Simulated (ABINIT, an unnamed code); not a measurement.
# InSe (R3m): one start, several treatments of the self-energy, part 2 of 2

Aim: compare treatments of exchange, screening and correlation for the gap of InSe (R3m).

ABINIT 10.8.3; LDA and many-body steps on it, plane waves. Known limits of the many-body steps: not at the basis limit; screening runs away on this mesh; no spin-orbit coupling.

So far. Step 3 (Screening, 4×4×4 mesh, 151 bands, screening to 114.3 eV): Local fields lower ε∞ by 9 %. The value itself is an artefact of the mesh, where one narrow direct gap carries too much weight. Step 4 (G0W0, Godby-Needs plasmon pole): The gap on the mesh goes from 0.18 eV to 0.79 eV, a correction of +0.61 eV.

**5. G0W0, Hybertsen-Louie plasmon pole**

Level of this step: G0W0 on LDA, plane waves, norm-conserving pseudopotentials (ABINIT).

File run.abi:

```
acell 3*1.0 Angstrom
rprim 
  2.000000000018 1.154700538390 8.316666666700
  -2.000000000018 1.154700538390 8.316666666700
  -0.000000000000 -2.309401076779 8.316666666700
ntypat 2
znucl 49 34
natom 4
typat 1 1 2 2
xred 
  0.000000000000 0.000000000000 0.000000000000
  0.112200000000 0.112200000000 0.112200000000
  0.615500000000 0.615500000000 0.615500000000
  0.830000000000 0.830000000000 0.830000000000
pp_dirpath "pseudos"
pseudos "In.upf, Se.upf"
ecut 48
ngkpt 4 4 4
nshiftk 1
shiftk 0 0 0
kptopt 1
chksymbreak 0
istwfk *1
occopt 1
irdwfk 1
optdriver 4
nband 151
gwcalctyp 0
ecutsigx 48
symsigma 1
nkptgw 2
kptgw 
  0.5000000000 0.5000000000 0.5000000000
  0.0000000000 0.0000000000 0.0000000000
bdgw 
  43 47
  44 47
ecuteps 4.2
irdscr 1
ppmodel 2
indata_prefix "in"
outdata_prefix "out"
tmpdata_prefix "tmp"
gwmem 00
```

On the command line:

```
$ OMP_NUM_THREADS=1 mpirun -n 16 abinit run.abi > log
```

Numbers of over 12 decimals in the logs are rounded to 6 here.

Output:

```text
.Version 10.8.3 of ABINIT. v10.8.2 released Aug 2026.

 Symmetries : space group R3 m (#160); Bravais hR (rhombohedral)
[... echo of the input left out ...]
== DATASET  1 ==================================================================
-   mpi_nproc: 16, omp_nthreads: 1 (-1 if OMP is not activated)

--- !DatasetInfo
iteration_state: {dtset: 1, }
dimensions: {natom: 4, nkpt: 13, mband: 151, nsppol: 1, nspinor: 1, nspden: 1, mpw: 12415, }
cutoff_energies: {ecut:  48.0, pawecutdg:  -1.0, }
electrons: {nelect:   9.00000000E+01, charge:   0.00000000E+00, occopt:   1.00000000E+00, tsmear:   1.00000000E-02, }

 SIGMA: Calculation of the GW corrections

 Based on a program developped by R.W. Godby, V. Olevano, G. Onida, and L. Reining.
 Incorporated in ABINIT by V. Olevano, G.-M. Rignanese, and M. Torrent.
.Using double precision arithmetic ; gwpc =  8

[... cell and pseudopotentials left out ...]
--------------------------------------------------------------------------------

 ==== K-mesh for the wavefunctions ====
 Number of points in the irreducible wedge :    13
[... list of points left out ...]
 Together with  6 symmetry operations and time-reversal symmetry
 yields    64 points in the full Brillouin Zone.

 ==== Q-mesh for screening function ====
 Number of points in the irreducible wedge :    13
[... list of points left out ...]
 Together with  6 symmetry operations and time-reversal symmetry
 yields    64 points in the full Brillouin Zone.

 vcoul_init : cutoff-mode = AUXILIARY_FUNCTION
 q-points for optical limit:   1
     1)      0.000010    0.000020    0.000030
 setmesh: FFT mesh size selected  =   108x  108x  108
          total number of points  =      1259712

 Number of electrons calculated from density =   90.0000; Expected =   90.0000
[...]
number of omega for Sigma on real axis              0
 max omega for Sigma on real axis  [eV]           0.00
 zcut for avoiding poles [eV]                     0.10

 EPSILON^-1 parameters (SCR file):
 dimension of the eps^-1 matrix on file            321
 dimension of the eps^-1 matrix used               321
 number of plane-waves for wavefunctions         12415
 number of bands                                   151
 number of q-points in IBZ                          13
 number of frequencies                               2
 number of real frequencies                          1
 number of imag frequencies                          1

 matrix elements of self-energy operator (all in [eV])

 Perturbative Calculation

--- !SelfEnergy_ee
iteration_state: {dtset: 1, }
kpoint     : [   0.500,    0.500,    0.500, ]
spin       : 1
KS_gap     :    0.181
QP_gap     :    0.760
Delta_QP_KS:    0.580
data: !SigmaeeData |
     Band     E0 <VxcDFT>   SigX SigC(E0)      Z dSigC/dE  Sig(E)    E-E0       E
       43   3.565 -15.212 -17.429   1.825   0.866  -0.155 -15.551  -0.339   3.227
       44   3.565 -15.212 -17.429   1.825   0.866  -0.155 -15.551  -0.339   3.227
       45   4.702 -14.182 -15.128   0.676   0.870  -0.149 -14.417  -0.235   4.467
[...]
--- !SelfEnergy_ee
iteration_state: {dtset: 1, }
kpoint     : [   0.000,    0.000,    0.000, ]
spin       : 1
KS_gap     :    2.851
QP_gap     :    3.760
Delta_QP_KS:    0.909
data: !SigmaeeData |
     Band     E0 <VxcDFT>   SigX SigC(E0)      Z dSigC/dE  Sig(E)    E-E0       E
[...]
46   6.337 -14.108  -9.858  -3.621   0.871  -0.148 -13.560   0.549   6.886
       47   6.605 -12.170  -7.734  -4.032   0.877  -0.141 -11.816   0.354   6.959

== END DATASET(S) ==============================================================
================================================================================

 -outvars: echo values of variables after computation  --------
           etotal      0.0000000000E+00
            nband         151
             nkpt          13
          spgroup         160
 [... the other variables as echoed above ...]

 Calculation completed.
```

This step gave:

```yaml
g0w0_gap_on_the_points_computed: 0.7610 eV
starting_gap_on_the_mesh: 0.1810 eV
k_of_the_valence_top: 0.5, 0.5, 0.5
k_of_the_conduction_bottom: 0.5, 0.5, 0.5
z_at_the_valence_top: 0.87
z_at_the_conduction_bottom: 0.875
least_direct_g0w0_gap_on_the_computed_points: 0.7610 eV
```

Against G0W0 in ABINIT (4×4×4 mesh, 151 bands, screening to 114.3 eV, Godby-Needs plasmon pole), the gap moves by −0.029 eV.

**6. G0W0, von der Linden-Horsch plasmon pole**

Changes to run.abi since step 5:

```diff
@@ -39,3 +39,3 @@
 irdscr 1
-ppmodel 2
+ppmodel 3
 indata_prefix "in"
```

Output:

```text
.Version 10.8.3 of ABINIT. v10.8.2 released Aug 2026.

 Symmetries : space group R3 m (#160); Bravais hR (rhombohedral)
[... echo of the input left out ...]
== DATASET  1 ==================================================================
-   mpi_nproc: 16, omp_nthreads: 1 (-1 if OMP is not activated)

--- !DatasetInfo
iteration_state: {dtset: 1, }
dimensions: {natom: 4, nkpt: 13, mband: 151, nsppol: 1, nspinor: 1, nspden: 1, mpw: 12415, }
cutoff_energies: {ecut:  48.0, pawecutdg:  -1.0, }
[...]
Band     E0 <VxcDFT>   SigX SigC(E0)      Z dSigC/dE  Sig(E)    E-E0       E
[...]
46   6.337 -14.108  -9.858  -3.632   0.877  -0.140 -13.566   0.543   6.880
       47   6.605 -12.170  -7.734  -4.083   0.887  -0.127 -11.857   0.313   6.918

== END DATASET(S) ==============================================================
================================================================================

 -outvars: echo values of variables after computation  --------
           etotal      0.0000000000E+00
            nband         151
             nkpt          13
          spgroup         160
 [... the other variables as echoed above ...]

 Calculation completed.
```

This step gave:

| Item | Value |
| --- | --- |
| G0W0 gap on the points computed | 0.8310 eV |
| starting gap on the mesh | 0.1810 eV |
| k of the valence top | 0.5, 0.5, 0.5 |
| k of the conduction bottom | 0.5, 0.5, 0.5 |
| least direct G0W0 gap on the computed points | 0.8310 eV |

Against G0W0 in ABINIT (4×4×4 mesh, 151 bands, screening to 114.3 eV, Godby-Needs plasmon pole), the gap moves by +0.041 eV.

**7. One-shot Hartree-Fock**

This step: one-shot Hartree-Fock on LDA, plane waves, norm-conserving pseudopotentials.

Changes to run.abi since step 6:

```diff
@@ -26,4 +26,4 @@
 optdriver 4
-nband 151
-gwcalctyp 0
+nband 49
+gwcalctyp 5
 ecutsigx 48
@@ -37,5 +37,4 @@
   44 47
-ecuteps 4.2
-irdscr 1
-ppmodel 3
+ixc_sigma 40
+fftgw 31
 indata_prefix "in"
```

Output:

```text
.Version 10.8.3 of ABINIT. v10.8.2 released Aug 2026.

 Symmetries : space group R3 m (#160); Bravais hR (rhombohedral)
[... echo of the input left out ...]
== DATASET  1 ==================================================================
-   mpi_nproc: 16, omp_nthreads: 1 (-1 if OMP is not activated)

--- !DatasetInfo
iteration_state: {dtset: 1, }
dimensions: {natom: 4, nkpt: 13, mband: 49, nsppol: 1, nspinor: 1, nspden: 1, mpw: 12415, }
cutoff_energies: {ecut:  48.0, pawecutdg:  -1.0, }
[...]
Band     E0 <VxcDFT>   SigX SigC(E0)      Z dSigC/dE  Sig(E)    E-E0       E
[...]
46   6.337 -14.108  -9.858   0.000   1.000   0.000  -9.858   4.251  10.588
       47   6.605 -12.170  -7.734   0.000   1.000   0.000  -7.734   4.436  11.041

== END DATASET(S) ==============================================================
================================================================================

 -outvars: echo values of variables after computation  --------
           etotal      0.0000000000E+00
            nband          49
             nkpt          13
          spgroup         160
 [... the other variables as echoed above ...]

 Calculation completed.
```

This step gave:

```yaml
quasiparticle_gap_on_the_points_computed: 4.619 eV
starting_gap_on_the_mesh: 0.1810 eV
k_of_the_valence_top: 0.5, 0.5, 0.5
k_of_the_conduction_bottom: 0.5, 0.5, 0.5
least_direct_quasiparticle_gap_on_the_computed_points: 4.619 eV
```

Against G0W0 in ABINIT (4×4×4 mesh, 151 bands, screening to 114.3 eV, Godby-Needs plasmon pole), the gap moves by +3.829 eV.

**8. Side by side**

```tsv
run	mesh	bands	screening cutoff (eV)	DFT gap (eV)	gap on the mesh (eV)	direct (eV)	ε∞ used
G0W0, Godby-Needs plasmon pole	4×4×4	151	114.3	0.181	0.790	0.790	105.61
G0W0, Hybertsen-Louie plasmon pole	4×4×4	151	114.3	0.181	0.761	0.761	105.61
G0W0, von der Linden-Horsch plasmon pole	4×4×4	151	114.3	0.181	0.831	0.831	105.61
one-shot Hartree-Fock	4×4×4	-	-	0.181	4.619	4.619	-
```

**9. Results**

| Item | Value |
| --- | --- |
| G0W0, Godby-Needs plasmon pole | 0.790 eV |
| G0W0, Hybertsen-Louie plasmon pole | 0.761 eV |
| G0W0, von der Linden-Horsch plasmon pole | 0.831 eV |
| one-shot Hartree-Fock | 4.619 eV |
| known limits | not at the basis limit; screening runs away on this mesh; no spin-orbit coupling |

In words: G0W0, Hybertsen-Louie plasmon pole: −0.029 eV against G0W0, Godby-Needs plasmon pole. G0W0, von der Linden-Horsch plasmon pole: +0.041 eV against G0W0, Godby-Needs plasmon pole. One-shot Hartree-Fock: +3.829 eV against G0W0, Godby-Needs plasmon pole. Bare exchange alone opens the gap to 4.62 eV; against G0W0, correlation takes back 3.83 eV. Bands and cutoff are finite, so the gap is not at the basis limit. The miss can reach some tenths of an eV and take either sign; the mesh is an error of its own. In the G0W0 runs levels were corrected at 2 k points alone, so a gap called «on the mesh» is the least over those, and an edge elsewhere would be missed. For the LDA start: On this mesh the RPA ε∞ passes 90, more than nearly any semiconductor shows; a coarse mesh does this where one point with a narrow direct gap carries much weight. The screening is then too strong, and the G0W0 gap should not be taken as the material's. The many-body steps are scalar-relativistic: spin-orbit coupling is not in them.

[Paths, hosts, dates, memory and timing lines, banners, echoed tables and standing remarks are left out of the program output.]

[Logs are printed without paths, hosts, clocks, repeated set-up lines and the standing remarks that a program may print on its own settings, such as how far it seeks lower states.]

[Runs of the session that timed out or met a known fault of the program may be left out.]

[Hosts, paths, dates, database ids (printed as entryN), source tags and the programs' standing remarks are cut or masked in the printed files.]

[G0W0 gaps are taken among the corrected bands and points alone; a level outside them can change the order at an edge.]

[Where the unnamed code stands beside ABINIT at settings called matched, ABINIT's density can come from a denser mesh and the files from another edition; pairs whose starting gaps differed by over 0.03 eV were left out, so agreement reads better than it is.]
